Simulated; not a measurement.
**Charge state 0 of V_H in AlH3 (Fd-3m)**

How does the lattice of AlH3 (Fd-3m) respond to V_H at charge 0, and which states lie at the filling edge? The model is a cell of 64 host atoms with 1 H taken out.

Calculated with an electronic-structure code; plane-wave PAW DFT, PBEsol; relaxation and single points of a defect supercell.

## 1. Starting point

The cell holds 63 atoms: 16 Al and 47 H. Its edges and angles: a = 9.021 Å, b = 9.021 Å, c = 9.021 Å, α = 90.0°, β = 90.0°, γ = 90.0°. It derives from AlH3 (space group Fd-3m). Nearest the centre at fractional (0.500, 0.697, 0.500): Al6 at 1.72 Å, Al16 at 1.72 Å, H63 at 2.36 Å, H47 at 2.36 Å, H41 at 2.36 Å, H57 at 2.36 Å, H20 at 2.51 Å, H33 at 2.51 Å.

Screening for the image-charge correction: ε∞ = 3.61, ε0 = 7.73, from a response run on this crystal (DFPT, PBEsol) at that run's own cell.

The cell's shortest repeat is 9.0 Å.

Spin is on, and the cell's moment is fixed at 1 μB.

## 2. Relaxing the atoms, PBEsol

Each atom starts 0.05 Å or so off its site in a random direction: a symmetric start keeps its symmetry, and would miss off-centre moves and Jahn–Teller distortions. Forces are taken at one point at (¼, ¼, ¼). The electron count is odd, so at least one spin is unpaired; this run locks the moment at 1 μB.

Input file q0_M1.relax/input.yaml:

```yaml
crystal:
  lattice:
    - [9.02102757, 0.0, 0.0]
    - [0.0, 9.02102757, 0.0]
    - [0.0, 0.0, 9.02102757]
  atoms:
    - { symbol: Al, position: [0.125, 0.375, 0.875] }
    - { symbol: Al, position: [0.125, 0.875, 0.375] }
    - { symbol: Al, position: [0.625, 0.375, 0.375] }
    - { symbol: Al, position: [0.625, 0.875, 0.875] }
    - { symbol: Al, position: [0.375, 0.125, 0.875] }
    - { symbol: Al, position: [0.375, 0.625, 0.375] }
    - { symbol: Al, position: [0.875, 0.125, 0.375] }
    - { symbol: Al, position: [0.875, 0.625, 0.875] }
    - { symbol: Al, position: [0.375, 0.375, 0.625] }
    - { symbol: Al, position: [0.375, 0.875, 0.125] }
    - { symbol: Al, position: [0.875, 0.375, 0.125] }
    - { symbol: Al, position: [0.875, 0.875, 0.625] }
    - { symbol: Al, position: [0.125, 0.125, 0.625] }
    - { symbol: Al, position: [0.125, 0.625, 0.125] }
    - { symbol: Al, position: [0.625, 0.125, 0.125] }
    - { symbol: Al, position: [0.625, 0.625, 0.625] }
    - { symbol: H, position: [0.0, 0.0, 0.30329928] }
    - { symbol: H, position: [0.0, 0.5, 0.80329928] }
    - { symbol: H, position: [0.5, 0.0, 0.80329928] }
    - { symbol: H, position: [0.5, 0.5, 0.30329928] }
    - { symbol: H, position: [0.0, 0.0, 0.69670072] }
    - { symbol: H, position: [0.0, 0.5, 0.19670072] }
    - { symbol: H, position: [0.5, 0.0, 0.19670072] }
    - { symbol: H, position: [0.5, 0.5, 0.69670072] }
    - { symbol: H, position: [0.0, 0.30329928, 0.0] }
    - { symbol: H, position: [0.0, 0.80329928, 0.5] }
    - { symbol: H, position: [0.5, 0.30329928, 0.5] }
    - { symbol: H, position: [0.5, 0.80329928, 0.0] }
    - { symbol: H, position: [0.0, 0.19670072, 0.5] }
    - { symbol: H, position: [0.0, 0.69670072, 0.0] }
    - { symbol: H, position: [0.5, 0.19670072, 0.0] }
    - { symbol: H, position: [0.30329928, 0.0, 0.0] }
    - { symbol: H, position: [0.30329928, 0.5, 0.5] }
    - { symbol: H, position: [0.80329928, 0.0, 0.5] }
    - { symbol: H, position: [0.80329928, 0.5, 0.0] }
    - { symbol: H, position: [0.19670072, 0.0, 0.5] }
    - { symbol: H, position: [0.19670072, 0.5, 0.0] }
    - { symbol: H, position: [0.69670072, 0.0, 0.0] }
    - { symbol: H, position: [0.69670072, 0.5, 0.5] }
    - { symbol: H, position: [0.25, 0.25, 0.94670072] }
    - { symbol: H, position: [0.25, 0.75, 0.44670072] }
    - { symbol: H, position: [0.75, 0.25, 0.44670072] }
    - { symbol: H, position: [0.75, 0.75, 0.94670072] }
    - { symbol: H, position: [0.25, 0.25, 0.55329928] }
    - { symbol: H, position: [0.25, 0.75, 0.05329928] }
    - { symbol: H, position: [0.75, 0.25, 0.05329928] }
    - { symbol: H, position: [0.75, 0.75, 0.55329928] }
    - { symbol: H, position: [0.25, 0.44670072, 0.75] }
    - { symbol: H, position: [0.25, 0.94670072, 0.25] }
    - { symbol: H, position: [0.75, 0.44670072, 0.25] }
    - { symbol: H, position: [0.75, 0.94670072, 0.75] }
    - { symbol: H, position: [0.25, 0.05329928, 0.75] }
    - { symbol: H, position: [0.25, 0.55329928, 0.25] }
    - { symbol: H, position: [0.75, 0.05329928, 0.25] }
    - { symbol: H, position: [0.75, 0.55329928, 0.75] }
    - { symbol: H, position: [0.44670072, 0.25, 0.75] }
    - { symbol: H, position: [0.44670072, 0.75, 0.25] }
    - { symbol: H, position: [0.94670072, 0.25, 0.25] }
    - { symbol: H, position: [0.94670072, 0.75, 0.75] }
    - { symbol: H, position: [0.05329928, 0.25, 0.75] }
    - { symbol: H, position: [0.05329928, 0.75, 0.25] }
    - { symbol: H, position: [0.55329928, 0.25, 0.25] }
    - { symbol: H, position: [0.55329928, 0.75, 0.75] }
  host:
    repeats: [1, 1, 1]
    atoms:
      - { symbol: Al, position: [0.125, 0.375, 0.875] }
      - { symbol: Al, position: [0.125, 0.875, 0.375] }
      # ... 62 more atoms of the perfect host
basis:
  ecutwfc: 420
  xc_grid: 2
hamiltonian:
  xc: pbesol
kpoints:
  mp_grid: { grid: [1, 1, 1], shift: [0.25, 0.25, 0.25] }
magnetization:
  spin_polarized: true
  initial_magnetization: 1
  spin_locking: { lock_magnetization: hard }
scf:
  occupations: { method: fixed }
  max_iter: 80
output:
  forces: true
  charged_corrections:
    epsilon: 3.61
    static_epsilon: 7.73
    defect_position: [0.5, 0.696701, 0.5]
relax:
  f_tol: 0.02
  max_steps: 80
  random_displacement: { amplitude: 0.05, seed: 2679 }
checkpoint:
  write: "../q0_M1.relax.run"
  compress: false
  write_wavefunctions: true
  write_every: 100000
```

The run is started by

```
dft run input.yaml --threads 4 --pin off --max-ram 7536MiB --backend cpu --events-out ev --progress --plain --runs-dir out
```

Numbers of over 12 decimals in the logs are rounded to 6 here.

What it wrote:

```text
[... repeated set-up lines and file paths are left out, and long positions are rounded to six places ...]
Engine: dft, aarch64-unknown-linux-gnu
Pseudopotentials: kind: paw
Pseudopotential: Al, paw, valence charge 3, recommended cutoff 420 eV (normal), Al.paw
Pseudopotential: H, paw, valence charge 1, recommended cutoff 420 eV (normal), H.paw
Functional definition: PBEsol
  exchange = pbesol_x
  correlation = pbesol_c
Crystal: 63 atoms, lattice volume = 734.122 Å³
Basis set: ecut = 420 eV, 14363 PW (Γ), exchange–correlation on 128×128×128 points (8 copies of the dense FFT grid, shifted against one another)
Bands: 111, of which v1, the nominal top of the filled ones, is band 48 counted from 1 (47 counted from 0)
Symmetry: 1 space group operations
k-points: 1
Non-local potential: Al, projectors of the file, l = 0: 2, l = 1: 2, l = 2: 1
Non-local potential: H, projectors of the file, l = 0: 2, l = 1: 1
PAW form: soft (Blöchl's): semilocal exchange-correlation on the pseudo side does not see the compensation charge
PAW frozen core: Al, regenerated for the run's functional, and the local potential with it (the file was generated under x = pbe(κ = 0.804, μ = 0.219515), c = pbe(β = 0.066725))
PAW one-centre angular grid: Al, 110 points (default); XC on 64 Gauss nodes
PAW one-centre angular grid: H, 110 points (default); XC on 64 Gauss nodes
Initial density: superposition of atomic densities (chi_scale 0.1, normalization cell, long waves kept (reshape's long-wave potential 0.02 eV rms))
Starting moments: Σ|m| = 1 μB on 63 of 63 sites
Initial wavefunctions: pseudopotential atomic-orbital guess
Functional: x = pbesol(κ = 0.804, μ = 0.123457), c = pbesol(β = 0.046)
SCF iter   1: F=—  HF=-9137.686750 eV  |F-HF|=—  |Δ(HF+E_count)|=         —  Δρ=3.76e-2 (↑3.65e-2 ↓3.76e-2)  dr2=3.39e1  dr2_m=4.56e-2  M=1.000 μB ∫|m|=1.009 μB  β_m=0.30  ethr=3.10e-3  ⟨swp⟩=4.0  Hψ=752  notcnv=0  defer=118
preconditioner: auto → Resta (q_TF=auto, 1.940 Å⁻¹)  ε∞=2.4  [insulator: Δε(μ)=1.259 eV  Ē_g=11.266 eV  n_scr=80 (ndim 8)  ℏωp=13.4 eV  f_vac=0.009  ε∞_Penn≈2.4]
spin=Collinear: Resta preconditioning applied to the charge; magnetization (m = ρ↑ − ρ↓) channel mixes plain (no charge-response kernel on spin).
SCF iter   2: F=—  HF=-9131.489813 eV  |F-HF|=—  |Δ(HF+E_count)|=    6.20e0  Δρ=2.53e-2 (↑2.45e-2 ↓2.53e-2)  dr2=1.62e1  dr2_m=2.91e-2  M=1.000 μB ∫|m|=1.009 μB  β_m=0.63  ethr=3.10e-3  ⟨swp⟩=3.0  Hψ=339  notcnv=0  defer=119
SCF iter   3: F=—  HF=-9125.741793 eV  |F-HF|=—  |Δ(HF+E_count)|=    5.75e0  Δρ=2.08e-3 (↑2.08e-3 ↓1.97e-3)  dr2=1.50e-1  dr2_m=4.73e-4  M=1.000 μB ∫|m|=1.036 μB  β_m=0.80  ethr=3.10e-3  ⟨swp⟩=2.0  Hψ=219  notcnv=0  defer=113
SCF iter   4: F=—  HF=-9125.863112 eV  |F-HF|=—  |Δ(HF+E_count)|=   1.21e-1  Δρ=4.95e-4 (↑4.95e-4 ↓4.56e-4)  dr2=2.08e-2  dr2_m=7.10e-5  M=1.000 μB ∫|m|=1.042 μB  β_m=0.88  ethr=1.58e-4  ⟨swp⟩=3.0  Hψ=344  notcnv=0  defer=117
SCF iter   5: F=—  HF=-9125.893707 eV  |F-HF|=—  |Δ(HF+E_count)|=   3.06e-2  Δρ=1.20e-4 (↑1.20e-4 ↓1.18e-4)  dr2=1.16e-3  dr2_m=1.59e-6  M=1.000 μB ∫|m|=1.044 μB  β_m=0.89  ethr=2.19e-5  ⟨swp⟩=3.0  Hψ=214  notcnv=0  defer=123
SCF iter   6: F=—  HF=-9125.896704 eV  |F-HF|=—  |Δ(HF+E_count)|=   3.00e-3  Δρ=3.76e-5 (↑3.76e-5 ↓3.70e-5)  dr2=4.92e-5  dr2_m=2.96e-7  M=1.000 μB ∫|m|=1.044 μB  β_m=0.95  ethr=1.22e-6  ⟨swp⟩=2.0  Hψ=321  notcnv=0  defer=123
SCF iter   7: F=—  HF=-9125.896984 eV  |F-HF|=—  |Δ(HF+E_count)|=   2.80e-4  Δρ=6.71e-6 (↑6.55e-6 ↓6.71e-6)  dr2=2.63e-6  dr2_m=8.74e-9  M=1.000 μB ∫|m|=1.044 μB  β_m=0.94  ethr=1.05e-8  ⟨swp⟩=4.5  Hψ=520  notcnv=0
SCF iter   8: F=-9125.896992 eV  HF=-9125.896991 eV  |F-HF|=5.78e-7  |Δ(HF+E_count)|=   7.38e-6  Δρ=1.85e-6 (↑1.85e-6 ↓1.83e-6)  dr2=1.91e-7  dr2_m=4.56e-10  M=1.000 μB ∫|m|=1.044 μB  ethr=2.77e-9  ⟨swp⟩=2.0  Hψ=445  notcnv=0
SCF 1 converged in 8 iterations: F = -9125.896992 eV  dr2 = 1.91e-7
  greatest PAW one-centre occupation: 0.431 electrons in one spin orbital (limit 2), on the Al atom at site 5 (counted from 0), in its partial waves of l = 0
relax step   1: F+E_penalty+E_count = -9125.89699153 eV  Δ(F+E_penalty+E_count) = +0.000e0 eV  max|allowed force component| = 8.591e-1 eV/Å  Δτ_max = 0.0000 Å  (8 SCF iters, dr2 threshold 1.00e-5 eV, accepted)
[... the SCF cycles and remarks between the steps are left out from here to the last step ...]
relax step   2: F+E_penalty+E_count = -9126.41886049 eV  Δ(F+E_penalty+E_count) = -5.219e-1 eV  max|allowed force component| = 2.894e-1 eV/Å  Δτ_max = 0.1185 Å  (5 SCF iters, dr2 threshold 4.61e-5 eV, accepted)
relax step   3: F+E_penalty+E_count = -9126.49294387 eV  Δ(F+E_penalty+E_count) = -7.408e-2 eV  max|allowed force component| = 2.679e-2 eV/Å  Δτ_max = 0.0539 Å  (5 SCF iters, dr2 threshold 5.23e-6 eV, accepted)
SCF iter   1: F=—  HF=-9126.495499 eV  |F-HF|=—  |Δ(HF+E_count)|=         —  Δρ=5.17e-4 (↑4.99e-4 ↓5.17e-4)  dr2=5.32e-3  dr2_m=7.44e-6  M=1.000 μB ∫|m|=1.044 μB  β_m=0.30  ethr=5.15e-5  ⟨swp⟩=4.0  Hψ=489  notcnv=0  defer=121
SCF iter   2: F=—  HF=-9126.494769 eV  |F-HF|=—  |Δ(HF+E_count)|=   7.30e-4  Δρ=3.66e-4 (↑3.52e-4 ↓3.66e-4)  dr2=2.59e-3  dr2_m=4.68e-6  M=1.000 μB ∫|m|=1.044 μB  β_m=0.65  ethr=5.60e-6  ⟨swp⟩=1.0  Hψ=238  notcnv=0  defer=121
SCF iter   3: F=—  HF=-9126.494113 eV  |F-HF|=—  |Δ(HF+E_count)|=   6.56e-4  Δρ=1.44e-5 (↑1.44e-5 ↓1.30e-5)  dr2=5.56e-6  dr2_m=1.79e-7  M=1.000 μB ∫|m|=1.044 μB  β_m=0.71  ethr=2.73e-6  ⟨swp⟩=2.5  Hψ=205  notcnv=0  defer=111
SCF iter   4: F=—  HF=-9126.494296 eV  |F-HF|=—  |Δ(HF+E_count)|=   1.83e-4  Δρ=4.12e-6 (↑4.12e-6 ↓3.47e-6)  dr2=4.16e-7  dr2_m=1.95e-8  M=1.000 μB ∫|m|=1.044 μB  β_m=0.85  ethr=5.85e-9  ⟨swp⟩=2.0  Hψ=198  notcnv=0  defer=111
iter 5 did not close the SCF: its close was put off for a magnetic moment that had not settled (scf_convergence_deferred on its scf_iter line)
SCF iter   5: F=-9126.494296 eV  HF=-9126.494296 eV  |F-HF|=2.41e-8  |Δ(HF+E_count)|=   3.76e-7  Δρ=7.02e-7 (↑7.02e-7 ↓6.43e-7)  dr2=1.69e-8  dr2_m=4.36e-10  M=1.000 μB ∫|m|=1.044 μB  β_m=0.93  ethr=1.05e-10  ⟨swp⟩=4.0  Hψ=512  notcnv=0
SCF iter   6: F=-9126.494296 eV  HF=-9126.494296 eV  |F-HF|=1.16e-9  |Δ(HF+E_count)|=   2.72e-8  Δρ=1.55e-7 (↑1.55e-7 ↓1.54e-7)  dr2=1.71e-9  dr2_m=9.13e-12  M=1.000 μB ∫|m|=1.044 μB  ethr=1.77e-11  ⟨swp⟩=1.0  Hψ=436  notcnv=0
SCF 4 converged in 6 iterations: F = -9126.494296 eV  dr2 = 1.71e-9
relax step   4: F+E_penalty+E_count = -9126.49429641 eV  Δ(F+E_penalty+E_count) = -1.353e-3 eV  max|allowed force component| = 1.009e-2 eV/Å  Δτ_max = 0.0136 Å  (6 SCF iters, accepted)
NSCF: frozen V_eff on 1 k-points
the band table was solved once a step of the walk had ended and its energy, with any forces and stress, was formed, with the checks that follow a solve (1737 applications of the Hamiltonian). They found nothing against the state; [...]
SCF converged after 6 iterations
Stability checked in part: among states of this total moment the steps that led to this state did not find it unstable. No probe was made; neither looks for a lower state of another moment (fixed_total_moment; see scf.lower_state_search)
Magnetization: 1.0000 μB (48.0000 up, 47.0000 down)
Absolute magnetization: 1.0501 μB (∫|ρ↑−ρ↓|, with the PAW one-centre terms)
Spin contamination: 0.0025 ħ² per cell (⟨S²⟩ above its minimum at these occupations)
Per-site moments (μB) at R_I (Å): [(0.00125394, 0.707454), (0.00320878, 0.706892), (0.00338314, 0.708126), [... 60 left out ...]
Free energy (F): -9126.494296 eV
Harris-Foulkes:  -9126.494296 eV  (|F-HF|=1.16e-9)
Internal energy: -9126.494296 eV  (E = F + TS)
E sigma→0 (E₀):  -9126.494296 eV
Fermi energy:    1.032743 (↑ 1.032743, ↓ -0.613763) eV
--- Per-component energies (eV) ---
  E_band       = -379.995739
  E_kinetic    = 1029.150985
  E_local      = -1575.334728  (includes V_loc(G=0)·N_el)
  E_nonlocal   = 225.228751
  E_hartree    = 517.850666
  E_xc         = -1045.653271
  E_vxc        = -1007.548598  (∫ρ·V_xc dr)
  E_paw        = -7298.630406  (= ΣΔE_a)
  E_vpaw       = -87.135359  (= ΣTr[D̂ρ^β])
  E_aug_tail   = -0.058142  (compensation charges beyond the density's cutoff)
  E_ewald      = -979.354376
  E_core_change = 0.306224  (= ΣΔE_core)
  E_smearing   = -0.000000  (= −TS)
  E_closure    = 0.000000  (closes the sum)
  Σ components = -9126.494296   (vs F -9126.494296, Δ=0.00e0)
--- Forces (eV/Å), atoms counted from 1 ---
  atom   1  Al    -0.00357719     0.00338792     0.00210317
  atom   2  Al     0.00009621    -0.00530666    -0.00260920
  [... 3 atoms left out ...]
  atom   6  Al     0.00226620     0.00300907     0.00072030
  [... 9 atoms left out ...]
  atom  16  Al     0.00326364     0.00497729     0.00217283
  [... 3 atoms left out ...]
  atom  20  H      0.00189310    -0.00587480    -0.00478456
  [... 3 atoms left out ...]
  atom  24  H      0.00059994    -0.00434822    -0.00172874
  [... 8 atoms left out ...]
  atom  33  H     -0.00334423    -0.00710711     0.00354018
  [... 5 atoms left out ...]
  atom  39  H      0.00025232    -0.00365516     0.00416110
  [... 1 atom left out ...]
  atom  41  H      0.00154986    -0.00308402     0.00406516
  [... 5 atoms left out ...]
  atom  47  H     -0.00063635    -0.00013076     0.00512902
  [... 9 atoms left out ...]
  atom  57  H      0.00082779    -0.00086381     0.00287214
  [... 5 atoms left out ...]
  atom  63  H     -0.00250418    -0.00458801    -0.00490231
  max |Σ_I F_I| component: 1.35e-5 eV/Å
--- Band table (eV) ---
  k-point 0 ↑: bands = ["-8.9061", "-8.3945", "-8.3889", "-8.2928", [... 103 left out ...] "9.3906", "9.4095", "9.5542", "9.7629"]
  k-point 0 ↓: bands = ["-8.8795", "-8.3844", "-8.3708", "-8.2215", [... 103 left out ...] "9.4680", "9.4754", "9.6379", "9.8177"]
--- Relaxed structure (4 steps of the walk, 4 accepted, 0 SCFs on fresh bases) ---
  F+E_penalty+E_count = -9126.49429641 eV   max|allowed force component| = 1.009e-2 eV/Å
  atoms:
    - { symbol: Al, position: [0.124974, 0.374761, 0.875632] }
    - { symbol: Al, position: [0.127618, 0.873632, 0.378076] }
    [... 3 atoms left out ...]
    - { symbol: Al, position: [0.379411, 0.624221, 0.379589] }
    [... 9 atoms left out ...]
    - { symbol: Al, position: [0.621360, 0.623004, 0.621670] }
    [... 3 atoms left out ...]
    - { symbol: H, position: [0.501612, 0.498086, 0.303284] }
    [... 3 atoms left out ...]
    - { symbol: H, position: [0.498872, 0.496713, 0.698763] }
    [... 8 atoms left out ...]
    - { symbol: H, position: [0.303057, 0.497945, 0.501647] }
    [... 5 atoms left out ...]
    - { symbol: H, position: [0.698497, 0.496802, 0.499113] }
    [... 1 atom left out ...]
    - { symbol: H, position: [0.258656, 0.752962, 0.453076] }
    [... 5 atoms left out ...]
    - { symbol: H, position: [0.742175, 0.752016, 0.546851] }
    [... 9 atoms left out ...]
    - { symbol: H, position: [0.452995, 0.752936, 0.258796] }
    [... 5 atoms left out ...]
    - { symbol: H, position: [0.546849, 0.752045, 0.742602] }
```

Run time: 24 s. Hardware: 4 threads of Arm Neoverse V1, shared host; peak memory 1.1 GiB; 94 s of CPU time.

Relaxation path:

```csv
step,energy less that of the first step (eV),largest force component (eV/Å)
1,0.0000,0.8591
2,-0.5219,0.2894
3,-0.5960,0.0268
4,-0.5973,0.0101
```

The atoms that moved most (Å, from the sites as typed, ahead of the random displacement, the mean shift of all atoms taken out):

```csv
atom,dx,dy,dz,length
H57,0.056,0.036,0.076,0.101
H41,0.077,0.036,0.055,0.101
H47,-0.071,0.027,-0.061,0.098
H63,-0.059,0.028,-0.070,0.095
Al6,0.039,0.002,0.039,0.055
H53,0.032,0.031,0.031,0.054
H51,-0.037,-0.013,-0.035,0.053
Al16,-0.034,-0.009,-0.033,0.048
```

The largest force component ends at 0.0101 eV/Å, within the tolerance of 0.02 eV/Å. The energy fell by 0.60 eV, counted from the randomly displaced start.

The atoms nearest to the centre after the run:

```csv
atom,distance (Å)
Al6,1.671
Al16,1.687
H57,2.274
H41,2.275
H47,2.280
H63,2.284
H20,2.522
H33,2.524
H39,2.541
H24,2.544
```

[end of part 1 of 2]

[Logs are printed without paths, hosts, clocks, repeated set-up lines and the standing remarks that a program may print on its own settings, such as how far it seeks lower states.]

[Hosts, paths, dates, database ids (printed as entryN), source tags and the programs' standing remarks are cut or masked in the printed files.]

[A defect's name tells the site on which it was built; relaxed atoms can leave that site.]

[For some hosts the program warned that the k-mesh of the response run may be too coarse for force constants and the static dielectric constant; such warnings are not shown here.]
